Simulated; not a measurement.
# Phonons of Ti3AlC (Pm-3m) against volume

Does Ti3AlC (Pm-3m) expand much on heating, by its phonons?

Calculated with an electronic-structure code; DFT PBEsol, scalar-relativistic, plane waves, PAW; PAW set soft_1.

Report form: the programs' logs are mostly left out.

### 1. Starting point

Symmetry: Pm-3m, No. 221, cubic system. Conventional cell: a = 4.140 Å, b = 4.140 Å, c = 4.140 Å, α = 90.00°, β = 90.00°, γ = 90.00°. Ti has 2 C at 2.07 Å and 8 Ti at 2.93 Å and 4 Al at 2.93 Å nearest. Nearest to Al lie 12 Ti at 2.93 Å. C has 6 Ti at 2.07 Å nearest. Farther neighbours are not listed.

### 2. Response at finite wavevector

The cell comes from relaxations at this level that are not shown. Stability and thermal properties need the whole zone. Linear response on a 4×4×4 q mesh gives force constants as far as a supercell of that size would.

Input file input.yaml:

```yaml
crystal:
  lattice:
    - [4.1399182765, 0.0, 0.0]
    - [0.0, 4.1399182765, 0.0]
    - [0.0, 0.0, 4.1399182765]
  atoms:
    - { symbol: Ti, position: [0.5, 0.5, 0.0] }
    - { symbol: Ti, position: [0.5, 0.0, 0.5] }
    - { symbol: Ti, position: [0.0, 0.5, 0.5] }
    - { symbol: Al, position: [0.0, 0.0, 0.0] }
    - { symbol: C, position: [0.5, 0.5, 0.5] }
kpoints:
  mp_grid: { grid: [8, 8, 8] }
hamiltonian:
  xc: pbesol
  pseudopotentials: { kind: paw, paw: { folder: soft_1 }, xc_functional: pbe }
scf:
  occupations: { method: methfessel_paxton, width: 0.2 }
output:
  eigenvalues: true
phonons:
  method: dfpt
  qmesh: [4, 4, 4]
  temperatures: { t_max: 1000, t_step: 50 }
  qpath:
    path:
      - [[0.0, 0.0, 0.0], [0.0, 0.5, 0.0], [0.5, 0.5, 0.0], [0.0, 0.0, 0.0], [0.5, 0.5, 0.5], [0.0, 0.5, 0.0]]
      - [[0.5, 0.5, 0.5], [0.5, 0.5, 0.0]]
    npoints: 10
```

Command:

```
$ dft run input.yaml --threads 4 --pin off --max-ram 10240MiB --backend cpu --events-out ev --progress --plain --runs-dir out
```

The job ended after 12 min (4 threads of Arm Neoverse V2, shared host; peak memory 2.7 GiB; 48 min of CPU time).

This step gave:

| Property | Result |
| --- | --- |
| volume per atom | 14.19 Å³ |
| gap on the k-mesh | 0 eV |
| sum-rule residual before enforcement | 2.06e-5 eV/Å² |
| lowest frequency on the path | -21.13 cm⁻¹ |
| point group | m-3m |
| highest frequency on the path or at a solved wavevector | 709.3 cm⁻¹ |
| highest optical mode at the zone centre (no LO-TO term) | 709.3 cm⁻¹ |
| lowest optical zone-centre mode | 226.7 cm⁻¹ |
| lowest mode on the q mesh (acoustic modes at Γ apart) | -21.13 cm⁻¹ |

Frequencies (cm⁻¹) solved at each irreducible wavevector; negative means imaginary. Frequencies by wavevector, by row:

```csv
q in reciprocal lattice units,star,mode 1,mode 2,mode 3,mode 4,mode 13,mode 14,mode 15
0 0 0,1,0,0,0,226.7,709.3,709.3,709.3
0 0 0.25,6,92.2,92.2,136.7,226.9,687.1,703.5,703.5
0 0 -0.5,3,165.4,165.4,165.6,190.3,656.5,698.2,698.2
0 0.25 0.25,12,103.3,121.7,171.2,203.1,678.7,680.9,698.5
0 0.25 -0.5,12,103.8,168.3,168.7,171.6,649.3,674,692.8
0 -0.5 -0.5,3,-21.1,134.1,134.1,192.4,642.6,642.6,688.6
0.25 0.25 0.25,8,120,120,192.2,192.7,672.8,676.1,676.1
0.25 0.25 -0.5,12,104.8,149.8,160,178,645.7,670.9,672.1
0.25 -0.5 -0.5,6,83.9,137.1,137.1,177.2,644,644,670.4
-0.5 -0.5 -0.5,1,121.8,121.8,121.8,181.2,647.7,647.7,647.7
```

Symmetry leaves 10 wavevectors to solve. The lowest mode among them, the acoustic zeros apart, lies at q = (0, -0.5, -0.5) and is imaginary, 21.1i cm⁻¹, so the energy falls along it.

### 3. Relaxing at another volume, volume ratio 0.97

The volume is scaled by 0.97 and held; symmetry leaves nothing to relax, so this is a single point. The modes can then be followed against volume.

input.yaml, the sections that differ from step 2:

```yaml
crystal:
  lattice:
    - [4.0980980609, 0.0, 0.0]
    - [0.0, 4.0980980609, 0.0]
    - [0.0, 0.0, 4.0980980609]
  atoms:
    - { symbol: Ti, position: [0.5, 0.5, 0.0] }
    - { symbol: Ti, position: [0.5, 0.0, 0.5] }
    - { symbol: Ti, position: [0.0, 0.5, 0.5] }
    - { symbol: Al, position: [0.0, 0.0, 0.0] }
    - { symbol: C, position: [0.5, 0.5, 0.5] }
output:
  forces: true
  stress: true
  eigenvalues: true
# kpoints, hamiltonian, scf: as in step 2
# phonons: removed
```

Wall time 1.1 s (4 threads); peak memory 0.39 GiB; 3.7 s of CPU time.

This step gave:

- pressure: 5.299 GPa
- volume per atom: 13.77 Å³

The run ends at a pressure of 5.30 GPa.

### 4. Phonons at the other volume, volume ratio 0.97

The phonons are repeated at this volume on the same k and q meshes.

Changes to input.yaml since step 3:

```diff
@@ -19,4 +19,11 @@
 output:
-  forces: true
-  stress: true
   eigenvalues: true
+phonons:
+  method: dfpt
+  qmesh: [4, 4, 4]
+  temperatures: { t_max: 1000, t_step: 50 }
+  qpath:
+    path:
+      - [[0.0, 0.0, 0.0], [0.0, 0.5, 0.0], [0.5, 0.5, 0.0], [0.0, 0.0, 0.0], [0.5, 0.5, 0.5], [0.0, 0.5, 0.0]]
+      - [[0.5, 0.5, 0.5], [0.5, 0.5, 0.0]]
+    npoints: 10
```

Wall time 12 min (4 threads); peak memory 2.5 GiB.

Numbers from this step:

```
sum-rule residual before enforcement                    : 3.31e-5 eV/Å²
lowest frequency on the path                            : -31.76 cm⁻¹
highest frequency on the path or at a solved wavevector : 742.5 cm⁻¹
highest optical mode at the zone centre (no LO-TO term) : 742.5 cm⁻¹
lowest optical zone-centre mode                         : 232.8 cm⁻¹
lowest mode on the q mesh (acoustic modes at Γ apart)   : -31.76 cm⁻¹
```

Frequencies (cm⁻¹) solved at each irreducible wavevector; negative means imaginary. Frequencies by wavevector, by row:

```csv
q in reciprocal lattice units,star,mode 1,mode 2,mode 3,mode 4,mode 13,mode 14,mode 15
0 0 0,1,0,0,0,232.8,742.5,742.5,742.5
0 0 0.25,6,95,95,142.2,232,717.9,736.5,736.5
0 0 -0.5,3,170.6,170.6,171.6,195.8,683.3,731,731
0 0.25 0.25,12,105.1,125.6,178.6,209.5,709.3,711.3,731.4
0 0.25 -0.5,12,104.2,172.7,173.1,177.1,675.7,704.2,725.3
0 -0.5 -0.5,3,-31.8,133.6,133.6,196.3,668.7,668.7,720.8
0.25 0.25 0.25,8,122.6,122.6,197.9,200.8,703,706.3,706.3
0.25 0.25 -0.5,12,105,152.7,164.9,182.8,671.9,701,702.1
0.25 -0.5 -0.5,6,82.3,137.9,137.9,181.6,670,670,700.2
-0.5 -0.5 -0.5,1,122,122,122,183.3,673.6,673.6,673.6
```

The highest optical mode at the zone centre (no LO-TO term) is 742.5 cm⁻¹, +33.2 cm⁻¹ against the base run.

### 5. Relaxing at another volume, volume ratio 1.03

The volume is scaled by 1.03 and held; symmetry leaves nothing to relax, so this is a single point. The modes can then be followed against volume.

input.yaml, the sections that differ from step 4:

```yaml
crystal:
  lattice:
    - [4.1809102323, 0.0, 0.0]
    - [0.0, 4.1809102323, 0.0]
    - [0.0, 0.0, 4.1809102323]
  atoms:
    - { symbol: Ti, position: [0.5, 0.5, 0.0] }
    - { symbol: Ti, position: [0.5, 0.0, 0.5] }
    - { symbol: Ti, position: [0.0, 0.5, 0.5] }
    - { symbol: Al, position: [0.0, 0.0, 0.0] }
    - { symbol: C, position: [0.5, 0.5, 0.5] }
output:
  forces: true
  stress: true
  eigenvalues: true
# kpoints, hamiltonian, scf: as in step 4
# phonons: removed
```

The job ended after 1.1 s (4 threads; peak memory 0.39 GiB; 3.8 s of CPU time).

This step gave:

```
pressure        : -4.543 GPa
volume per atom : 14.62 Å³
```

The run ends at a pressure of -4.54 GPa.

### 6. Phonons at the other volume, volume ratio 1.03

Changes to input.yaml since step 5:

```diff
@@ -19,4 +19,11 @@
 output:
-  forces: true
-  stress: true
   eigenvalues: true
+phonons:
+  method: dfpt
+  qmesh: [4, 4, 4]
+  temperatures: { t_max: 1000, t_step: 50 }
+  qpath:
+    path:
+      - [[0.0, 0.0, 0.0], [0.0, 0.5, 0.0], [0.5, 0.5, 0.0], [0.0, 0.0, 0.0], [0.5, 0.5, 0.5], [0.0, 0.5, 0.0]]
+      - [[0.5, 0.5, 0.5], [0.5, 0.5, 0.0]]
+    npoints: 10
```

Run time: 12 min. Hardware: 4 threads; peak memory 2.7 GiB.

Numbers from this step:

```
sum-rule residual before enforcement                       : 2.31e-5 eV/Å²
lowest frequency on the path                               : 0 cm⁻¹
highest frequency on the path or at a solved wavevector    : 677.4 cm⁻¹
mean frequency                                             : 304.1 cm⁻¹
Debye temperature (second moment)                          : 658 K
logarithmic mean frequency                                 : 259.2 cm⁻¹
highest optical mode at the zone centre (no LO-TO term)    : 677.4 cm⁻¹
lowest optical zone-centre mode                            : 219.0 cm⁻¹
lowest mode on the q mesh (acoustic modes at Γ apart)      : 5.99 cm⁻¹
zero-point energy per atom                                 : 56.56 meV
heat capacity at 300 K                                     : 20.47 J/(mol atoms K)
vibrational entropy at 300 K                               : 22.10 J/(mol atoms K)
edges of the widest gap between branches, on path and mesh : 398.7, 617.4 cm⁻¹
```

The highest optical mode at the zone centre (no LO-TO term) is 677.4 cm⁻¹, -31.9 cm⁻¹ against the base run.

### 7. Grüneisen parameters

The Grüneisen parameter of a mode is minus the logarithmic change of its frequency with volume, −d ln ω / d ln V; weighted by heat capacity it gives the expansion.

Numbers from this step:

| Item | Value |
| --- | --- |
| bulk modulus | 164 GPa |

The phonon branches at the labelled points (cm⁻¹):

```csv
point,branch 1,branch 2,branch 3,branch 4,branch 12,branch 13,branch 14,branch 15
Γ,0,0,0,227,268,709,709,709
halfway,92,92,137,227,301,687,704,704
X,165,165,166,190,364,657,698,698
halfway,104,168,169,172,370,649,674,693
M,-21,134,134,192,386,643,643,689
halfway,103,122,171,203,309,679,681,698
Γ,0,0,0,227,268,709,709,709
halfway,120,120,192,193,319,673,676,676
R,122,122,122,181,419,648,648,648
halfway,105,150,160,178,375,646,671,672
X,165,165,166,190,364,657,698,698
jump to R,122,122,122,181,419,648,648,648
halfway,84,137,137,177,394,644,644,670
M,-21,134,134,192,386,643,643,689
```

The same for volume x 0.97:

```csv
point,branch 1,branch 2,branch 3,branch 4,branch 12,branch 13,branch 14,branch 15
Γ,0,0,0,233,277,742,742,742
X,171,171,172,196,384,683,731,731
M,-32,134,134,196,407,669,669,721
Γ,0,0,0,233,277,742,742,742
R,122,122,122,183,441,674,674,674
X,171,171,172,196,384,683,731,731
R,122,122,122,183,441,674,674,674
M,-32,134,134,196,407,669,669,721
```

The same for volume x 1.03:

```csv
point,branch 1,branch 2,branch 3,branch 4,branch 12,branch 13,branch 14,branch 15
Γ,0,0,0,219,259,677,677,677
X,160,160,160,185,345,631,667,667
M,6,134,134,188,366,617,617,658
Γ,0,0,0,219,259,677,677,677
R,121,121,121,179,399,623,623,623
X,160,160,160,185,345,631,667,667
R,121,121,121,179,399,623,623,623
M,6,134,134,188,366,617,617,658
```

### 8. Outcome

```json
{
  "bulk modulus": "164 GPa"
}
```

**Reading.** No expansion is given, because modes are imaginary at one volume or more. The highest optical mode at Γ goes from 742 to 677 cm⁻¹ as the cell grows, a Grüneisen parameter of 1.53. Branches are matched by rank, so values near crossings are rough. With no gap, or one that is small against the smearing, the frequencies hang on the k mesh and the smearing, most of all near Kohn anomalies. The phonon runs are without spin polarisation, although the cell has an odd electron count. The PAW files were made for PBE and serve the other functionals too.

[Logs are printed without paths, hosts, clocks, repeated set-up lines and the standing remarks that a program may print on its own settings, such as how far it seeks lower states.]

[Hosts, paths, dates, database ids (printed as entryN), source tags and the programs' standing remarks are cut or masked in the printed files.]
